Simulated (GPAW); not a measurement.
# Core-hole calculation of the O K edge in Ag2O (Pn-3m), part 2 of 3

What does one-electron theory with a core hole give for the O K edge of Ag2O (Pn-3m)?

GPAW 26.7.0; X-ray absorption from dipole matrix elements to empty bands, plane-wave PAW RPBE.

So far. Step 2 (The field without a hole): The mesh shows no gap, so the system is treated as a metal and the core electron is put at the Fermi level (neutral cell). Step 3 (Spectrum without a core hole, O atom 5): Main maxima below 24 eV (height): 2.9 eV (2.74), 4.8 eV (1.23), 7.0 eV (1.02) and 11.6 eV (1.42). A K edge sees empty p states on the absorber.

The database entry behind the starting cell is an old determination (1922), so it need not match the best structure at ambient conditions.

## Step 5: Spectrum with XCH, O atom 5

The holes are 6.7 Å apart. In GPAW the data set carries the hole's charge, so charge=0 means a charged cell and charge=-1 a neutral one. The excited electron is kept in the cell, where it fills the lowest empty states and screens the hole. After the field has converged, empty bands are computed with the density fixed and the dipole matrix elements are summed.

Contents of xas.py:

```python
import numpy as np
from ase import Atoms
from ase.parallel import parprint, paropen
from gpaw import GPAW, PW, FermiDirac, Mixer, MixerDif, setup_paths
from gpaw.test import gen
setup_paths.insert(0, '.')
gen('O', name='fch1s', xcname='RPBE', corehole=(1, 0, 1), write_xml=True)
from gpaw.mpi import world
world.barrier()

atoms = Atoms('Ag8O4',
    cell=[[4.718, 0, 4.718],
     [0, 4.718, 4.718],
     [0, -4.718, 4.718]],
    scaled_positions=[[0.75, 0.125, 0.875],
     [0.75, 0.625, 0.375],
     [0.75, 0.125, 0.375],
     [0.75, 0.625, 0.875],
     [0.25, 0.625, 0.875],
     [0.25, 0.125, 0.375],
     [0.25, 0.125, 0.875],
     [0.25, 0.625, 0.375],
     [0.5, 0.25, 0.75],
     [0.5, 0.75, 0.25],
     [0, 0, 0],
     [0, 0.5, 0.5]],
    pbc=True)
atoms.calc = calc = GPAW(legacy_gpaw=True, mode=PW(500), xc='RPBE', setups={8: 'fch1s'},
    kpts={'size': (5, 5, 5), 'gamma': True}, occupations=FermiDirac(0.1),
    charge=-1, mixer=Mixer(0.1, 5, 50), maxiter=150,
    convergence={'density': 0.0001}, txt='scf.txt')
energy = atoms.get_potential_energy() + calc.get_reference_energy()
ef = calc.get_fermi_level()
out = dict(energy=energy, fermi=ef, forces=atoms.get_forces().tolist())
parprint(f'all-electron energy {energy:.4f} eV, Fermi level {ef:.4f} eV')
ev = np.array([[calc.get_eigenvalues(k, s) for k in range(len(calc.get_ibz_k_points()))] for s in range(calc.get_number_of_spins())])
out['homo'], out['lumo'], out['counts'] = ev[ev < ef].max(), ev[ev > ef].min(), sorted(set((ev < ef).sum((0, 2)).tolist()))
out['filled'] = (ev[:, 0] < ef).sum(1).tolist()

from ase.units import Ha
from gpaw.xas import dipole_matrix_elements
nb = int(calc.get_number_of_electrons() / 2) + 128
top, nb = nb, nb + 8 + nb // 12
nscf = calc.fixed_density(kpts={'size': (7, 7, 7), 'gamma': True}, nbands=nb,
    convergence={'bands': top, 'eigenstates': 1e-5}, maxiter=60, txt='nscf.txt')
cell = atoms.cell.array
ops = [cell.T @ U.T @ np.linalg.inv(cell.T) for U in nscf.wfs.kd.symmetry.op_scc]
E = np.arange(-6, 34, 0.1)
fwhm = np.interp(E, [4, 25], [0.9, 3.5])
Y, X, zero, highest = 0, 0, 1e9, 1e9
for spin in range(nscf.get_number_of_spins()):
    wfs = nscf.wfs
    A = dipole_matrix_elements(wfs.setups[8])
    eps = np.zeros((wfs.kd.nibzkpts, nb))
    d = np.zeros((3, A.shape[1], wfs.kd.nibzkpts, nb), complex)
    for kpt in wfs.kpt_u:
        if kpt.s == spin and 8 in kpt.P_ani:
            eps[kpt.k] = kpt.eps_n * Ha
            d[:, :, kpt.k] = (kpt.weight * wfs.nspins / 2) ** 0.5 * np.inner(A, kpt.P_ani[8])
    world.sum(eps)
    world.sum(d)
    T = np.einsum('amkn,bmkn->abkn', d, d.conj()).real
    T = sum(np.einsum('ai,ijkn,bj->abkn', R, T, R) for R in ops) / len(ops)
    empty = eps > ef
    zero, highest = min(zero, eps[empty].min()), min(highest, eps[:, top - 1].min())
    lines = [(eps, T, empty)] if spin == 0 else lines + [(eps, T, empty)]
for eps, T, empty in lines:
    f = np.einsum('aakn->akn', T).reshape(3, -1)
    x = eps.ravel() - zero
    w = np.interp(x, E, fwhm) / 2.35482
    g = np.exp(-0.5 * ((E[:, None] - x) / w) ** 2) / (w * (2 * np.pi) ** 0.5)
    Y = Y + (f * empty.ravel()) @ g.T
    X = X + (f * ~empty.ravel()) @ g.T
out.update(E=E.round(2).tolist(), xas=Y.tolist(), xes=X.tolist(), zero=zero, valid=highest - zero, nk=len(eps), nb=nb)
for i in range(0, len(E), 10):
    parprint(f'{E[i]:7.2f}', *(f'{v:10.3e}' for v in Y[:, i]))
import json
with paropen('out.json', 'w') as f:
    json.dump(out, f)
```

Command:

```
$ OMP_NUM_THREADS=1 mpirun -n 4 gpaw python xas.py
```

Numbers of over 12 decimals in the logs are rounded to 6 here.

Output:

```text
Input parameters:
  charge: -1
  convergence: {density: 0.0001}
  kpts: {gamma: True,
         size: (5, 5, 5)}
  maxiter: 150
  mixer: {backend: pulay,
          beta: 0.1,
          method: separate,
          nmaxold: 5,
          weight: 50}
  mode: {ecut: 500.0,
         name: pw}
  occupations: {fixmagmom: False,
                name: fermi-dirac,
                width: 0.1}
  setups: {8: fch1s}
  xc: RPBE

Initialize ...

[... PAW data sets ...]

Reference energy: -1164467.329308  # eV

Spin-paired calculation

[... convergence settings ...]
Symmetries present (total): 24
  [... symmetry matrices ...]

125 k-points: 5 x 5 x 5 Monkhorst-Pack grid
10 k-points in the irreducible part of the Brillouin zone
       k-points in crystal coordinates                weights
   0:     0.00000000    0.00000000    0.00000000          1/125
   1:     0.20000000    0.20000000    0.00000000          8/125
   2:     0.20000000    0.20000000    0.20000000          6/125
   3:     0.40000000    0.20000000   -0.20000000         24/125
   4:     0.40000000    0.20000000    0.20000000         12/125
   5:     0.40000000    0.40000000   -0.40000000         12/125
   6:     0.40000000    0.40000000   -0.20000000         24/125
   7:     0.40000000    0.40000000    0.00000000          8/125
   8:     0.40000000    0.40000000    0.20000000         24/125
   9:     0.40000000    0.40000000    0.40000000          6/125

Wave functions: Plane wave expansion
  Cutoff energy: 500.000 eV
  Number of coefficients (min, max): 5209, 5338
  Pulay-stress correction: 0.000000 eV/Ang^3 (de/decut=0.000000)
  Using FFTW library
  Wavefunction extrapolation:
    Improved wavefunction reuse through dual PAW basis

Occupation numbers: Fermi-Dirac:
  width: 0.1000  # eV

Eigensolver
   Davidson(niter=2)

Densities:
  Coarse grid: 35*35*35 grid
  Fine grid: 70*70*70 grid
  Total Charge: 0.000000

Density mixing:
  Method: separate
  Backend: pulay
  Linear mixing parameter: 0.1
  old densities: 5
  Width of damping distribution: 1.1
  Damping of long wavelength oscillations: 50

[... Hamiltonian set-up ...]
Number of atoms: 12
Number of atomic orbitals: 112
Number of bands in calculation: 101
Number of valence electrons: 161
Bands to converge: occupied

... initialized

Initializing position-dependent things.

Density initialized from atomic densities
Creating initial wave functions:
  101 bands from LCAO basis set

                  Ag
                   Ag
                 O
            Ag
             Ag Ag
              O
         O        Ag
          Ag

            Ag

         O

Atomic positions and initial magnetic moments

Positions:
   0 Ag     3.538500   -3.538500    8.256500    ( 0.0000,  0.0000,  0.0000)
   1 Ag     3.538500    1.179500    8.256500    ( 0.0000,  0.0000,  0.0000)
   2 Ag     3.538500   -1.179500    5.897500    ( 0.0000,  0.0000,  0.0000)
   3 Ag     3.538500   -1.179500   10.615500    ( 0.0000,  0.0000,  0.0000)
   4 Ag     1.179500   -1.179500    8.256500    ( 0.0000,  0.0000,  0.0000)
   5 Ag     1.179500   -1.179500    3.538500    ( 0.0000,  0.0000,  0.0000)
   6 Ag     1.179500   -3.538500    5.897500    ( 0.0000,  0.0000,  0.0000)
   7 Ag     1.179500    1.179500    5.897500    ( 0.0000,  0.0000,  0.0000)
   8 O      2.359000   -2.359000    7.077000    ( 0.0000,  0.0000,  0.0000)
   9 O      2.359000    2.359000    7.077000    ( 0.0000,  0.0000,  0.0000)
  10 O      0.000000    0.000000    0.000000    ( 0.0000,  0.0000,  0.0000)
  11 O      0.000000    0.000000    4.718000    ( 0.0000,  0.0000,  0.0000)

Unit cell:
           periodic     x           y           z      points  spacing
  1. axis:    yes    4.718000    0.000000    4.718000    35     0.1348
  2. axis:    yes    0.000000    4.718000    4.718000    35     0.1557
  3. axis:    yes    0.000000   -4.718000    4.718000    35     0.1557

  Lengths:   6.672260   6.672260   6.672260
  Angles:   90.000000  60.000000  60.000000

Effective grid spacing dv^(1/3) = 0.1698

iter:   1   -69.660557
iter:   2   -60.770099   -1.40  -1.36
iter:   3   -55.170583   -1.36  -1.52
iter:   4   -54.080751   -1.72  -1.72
iter:   5   -54.157465   -2.55  -1.85
iter:   6   -53.959943   -2.31  -2.03
iter:   7   -53.902963   -3.42  -2.43
iter:   8   -53.902083c  -4.08  -2.54
iter:   9   -53.899886c  -4.59  -2.93
iter:  10   -53.899749c  -5.71  -3.07
iter:  11   -53.899797c  -5.13  -3.16
iter:  12   -53.899836c  -5.87  -3.52
iter:  13   -53.899846c  -6.28  -3.74
iter:  14   -53.899856c  -7.10  -3.98
iter:  15   -53.899864c  -7.39  -4.12c
iter:  16   -53.899867c  -7.19  -4.31c
iter:  17   -53.899866c  -8.57c -4.70c

Converged after 17 iterations.

Dipole moment: (-0.000000, -34.089019, -0.000000) |e|*Ang

Energy contributions relative to reference atoms: (reference = -1164467.329308)

Kinetic:       +113.839087
Potential:     -117.525740
External:        +0.000000
XC:             -50.968242
Entropy (-ST):   -0.049037
Local:           +0.779547
SIC:             +0.000000
--------------------------
Free energy:    -53.924385
Extrapolated:   -53.899866

Showing only first 2 kpts
 Kpt  Band  Eigenvalues  Occupancy
  0    78      4.92111    1.99999
  0    79      4.92144    1.99999
  0    80      4.92197    1.99999
  0    81      7.03143    0.00029

  1    78      4.57914    2.00000
  1    79      4.77691    2.00000
  1    80      5.22995    1.99979
[...]
Fermi level: 6.14832

No gap
No difference between direct/indirect transitions

Forces in eV/Ang:
  0 Ag    0.66650   -0.66650    0.66650
  1 Ag   -0.00825    0.00825   -0.00825
  2 Ag    0.66650    0.66650   -0.66650
  3 Ag   -0.00825   -0.00825    0.00825
  4 Ag   -0.66650    0.66650    0.66650
  5 Ag    0.00825   -0.00825   -0.00825
  6 Ag   -0.66650   -0.66650   -0.66650
  7 Ag    0.00825    0.00825    0.00825
  8 O    -0.00000   -0.00000    0.00000
  9 O     0.00000    0.00000    0.00000
 10 O    -0.00000   -0.00000    0.00000
 11 O     0.00000   -0.00000    0.00000
Scalar-relativistic atomic RPBE calculation for O (Oxygen, Z=8)
Core hole in 1s state (1s occupation: 1.0)
300 radial gridpoints.
|------------------------------------------------|
|------------------------------------------------|
[... the atom generator's iteration count ...]

Energy contributions:
-------------------------
Kinetic:      +54.543610
XC:            -6.285798
Potential:   -102.930262
-------------------------
Total:        -54.672450

state      eigenvalue         ekin         rmax
-----------------------------------------------
1s^1.0 :   -21.912445    31.075270        0.126
2s^2.0 :    -1.612178     4.122582        0.796
2p^4.0 :    -1.060635     3.805794        0.687
-----------------------------------------------
(units: Bohr and Hartree)

Generating PAW setup
Kinetic energy of the core from tauc = 31.100918
Cutoffs:
rc(s)=1.300
rc(p)=1.130
rc(d)=1.170
rc(vbar)=1.300
rc(comp)=1.260
rc(nct)=1.300

Kinetic energy of the core states: 31.075270
Charge: 1.0
Core electrons: 1.0
Valence electrons: 6.0
Pseudo-core charge: 0.000186
Shape function alpha=6.299
Pseudo-electron charge 5.293378
state    eigenvalue         norm
--------------------------------
2s(2) :    -1.612178     1.066371
*s    :    -0.612178
2p(4) :    -1.060635     0.790113
*p    :    -0.060635
*d    :     0.000000
--------------------------------

Diagonalizing with gridspacing h=0.050

state   all-electron     PAW
-------------------------------
2s:      -1.612178    -1.613629
2p:      -1.060635    -1.066899
*d:                   -0.062946
*f:                   -0.013567
-------------------------------
all-electron energy -1164521.2292 eV, Fermi level 6.1483 eV
[...]
31.00  3.503e-05  3.503e-05  3.503e-05
  32.00  3.733e-05  3.733e-05  3.733e-05
  33.00  4.502e-05  4.502e-05  4.502e-05
```

Run time: 3.4 min. Hardware: 4 MPI ranks of Intel Xeon Platinum 8559C (Emerald Rapids), shared host; peak memory 0.51 GiB.

The O K spectrum, O atom 5, excited-electron core hole (neutral cell) (energy from the lowest empty level; intensity scaled to a mean of 1 over the first 20 eV):

| E (eV) | intensity |
| --- | --- |
| -2.0 | 0.00 |
| -1.5 | 0.00 |
| -1.0 | 0.00 |
| -0.5 | 0.09 |
| 0.0 | 0.57 |
| 0.5 | 1.41 |
| 1.0 | 2.21 |
| 1.5 | 2.70 |
| 2.0 | 2.22 |
| 2.5 | 1.19 |
| 3.0 | 0.78 |
| 3.5 | 1.02 |
| 4.0 | 1.00 |
| 4.5 | 0.74 |
| 5.0 | 0.71 |
| 5.5 | 0.84 |
| 6.0 | 0.95 |
| 6.5 | 0.88 |
| 7.0 | 0.82 |
| 7.5 | 0.83 |
| 8.0 | 0.88 |
| 8.5 | 1.00 |
| 9.0 | 1.16 |
| 9.5 | 1.30 |
| 10.0 | 1.37 |
| 10.5 | 1.40 |
| 11.0 | 1.34 |
| 11.5 | 1.17 |
| 12.0 | 0.96 |
| 12.5 | 0.79 |
| 13.0 | 0.68 |
| 13.5 | 0.61 |
| 14.0 | 0.57 |
| 14.5 | 0.56 |
| 15.0 | 0.58 |
| 15.5 | 0.60 |
| 16.0 | 0.61 |
| 16.5 | 0.61 |
| 17.0 | 0.63 |
| 17.5 | 0.68 |
| 18.0 | 0.75 |
| 18.5 | 0.83 |
| 19.0 | 0.89 |
| 19.5 | 0.90 |
| 20.0 | 0.88 |
| 20.5 | 0.85 |
| 21.0 | 0.83 |
| 21.5 | 0.85 |
| 22.0 | 0.91 |
| 22.5 | 0.98 |
| 23.0 | 1.04 |
| 23.5 | 1.09 |
| 24.0 | 1.09 |
| 24.5 | 1.07 |
| 25.0 | 1.02 |
| 25.5 | 0.96 |
| 26.0 | 0.91 |
| 26.5 | 0.87 |
| 27.0 | 0.84 |
| 27.5 | 0.81 |
| 28.0 | 0.78 |
| 28.5 | 0.74 |
| 29.0 | 0.71 |
| 29.5 | 0.67 |
| 30.0 | 0.64 |
| 30.5 | 0.62 |
| 31.0 | 0.61 |
| 31.5 | 0.62 |
| 32.0 | 0.65 |

Main maxima below 24 eV (height): 1.5 eV (2.70), 3.7 eV (1.08), 6.0 eV (0.95), 10.5 eV (1.40), 19.4 eV (0.90) and 23.8 eV (1.09). 

The total-energy difference is 539.02 eV. One term is added: -8.91 eV, since the hole is spin-paired here and a spin-polarised one costs that much less in the free atom (computed apart). The photon energy is then 530.12 eV. The functional leaves an error of a few eV in such absolute values.

## Step 6: Cell without a hole, the energy reference

The cell changes for the next run, so it gets a reference energy of its own.

Contents of scf.py:

```python
import numpy as np
from ase import Atoms
from ase.parallel import parprint, paropen
from gpaw import GPAW, PW, FermiDirac, Mixer, MixerDif, setup_paths
from gpaw.test import gen
setup_paths.insert(0, '.')
gen('O', name='nch1s', xcname='RPBE', corehole=(1, 0, 0), write_xml=True)
from gpaw.mpi import world
world.barrier()

atoms = Atoms('Ag4O2',
    cell=[[4.718, 0, 0],
     [0, 4.718, 0],
     [0, 0, 4.718]],
    scaled_positions=[[0.75, 0.25, 0.75],
     [0.75, 0.75, 0.25],
     [0.25, 0.75, 0.75],
     [0.25, 0.25, 0.25],
     [0.5, 0.5, 0.5],
     [0, 0, 0]],
    pbc=True)
atoms.calc = calc = GPAW(legacy_gpaw=True, mode=PW(500), xc='RPBE', setups={4: 'nch1s'},
    kpts={'size': (5, 5, 5), 'gamma': True}, occupations=FermiDirac(0.1),
    charge=0, mixer=Mixer(0.1, 5, 50), maxiter=150,
    convergence={'density': 0.0001}, txt='scf.txt')
energy = atoms.get_potential_energy() + calc.get_reference_energy()
ef = calc.get_fermi_level()
out = dict(energy=energy, fermi=ef, forces=atoms.get_forces().tolist())
parprint(f'all-electron energy {energy:.4f} eV, Fermi level {ef:.4f} eV')
ev = np.array([[calc.get_eigenvalues(k, s) for k in range(len(calc.get_ibz_k_points()))] for s in range(calc.get_number_of_spins())])
out['homo'], out['lumo'], out['counts'] = ev[ev < ef].max(), ev[ev > ef].min(), sorted(set((ev < ef).sum((0, 2)).tolist()))
out['filled'] = (ev[:, 0] < ef).sum(1).tolist()
import json
with paropen('out.json', 'w') as f:
    json.dump(out, f)
```

Command:

```
$ OMP_NUM_THREADS=1 mpirun -n 4 gpaw python scf.py
```

Output:

```text
Input parameters:
  convergence: {density: 0.0001}
  kpts: {gamma: True,
         size: (5, 5, 5)}
  maxiter: 150
  mixer: {backend: pulay,
          beta: 0.1,
          method: separate,
          nmaxold: 5,
          weight: 50}
  mode: {ecut: 500.0,
         name: pw}
  occupations: {fixmagmom: False,
                name: fermi-dirac,
                width: 0.1}
  setups: {4: nch1s}
  xc: RPBE

Initialize ...

[...]
2s(2) :    -0.883499     1.082694
*s    :     0.116501
2p(4) :    -0.330146     0.880085
*p    :     0.669854
*d    :     0.000000
--------------------------------

Diagonalizing with gridspacing h=0.050

state   all-electron     PAW
-------------------------------
2s:      -0.883499    -0.884611
2p:      -0.330146    -0.333898
*d:                    0.049600
*f:                    0.077138
-------------------------------
all-electron energy -582530.1248 eV, Fermi level 5.2036 eV
[key lines of the parts left out:]
Converged after 13 iterations.
Dipole moment: (-0.000000, -0.000000, -0.000000) |e|*Ang
Free energy:    -18.832044
Fermi level: 5.20364
```

It took 10 s on 4 MPI ranks; peak memory 0.2 GiB.

Reference energy: -582530.125 eV with the cores included.

(Continued in part 3 of 3.)

[Banner, clock and machine lines of the logs are left out without a mark of their own.]

[Logs are printed without paths, hosts, clocks, repeated set-up lines and the standing remarks that a program may print on its own settings, such as how far it seeks lower states.]

[Hosts, paths, dates, database ids (printed as entryN), source tags and the programs' standing remarks are cut or masked in the printed files.]

[Lists of maxima count a maximum above −3 eV only where it reaches 4 % of the highest in the window and stands out from its surroundings by 2 % of it (1.5 % where it reaches 55 %); shoulders and weaker maxima are passed over, and of the rest the first, up to two pre-edge ones and the few strongest are named.]
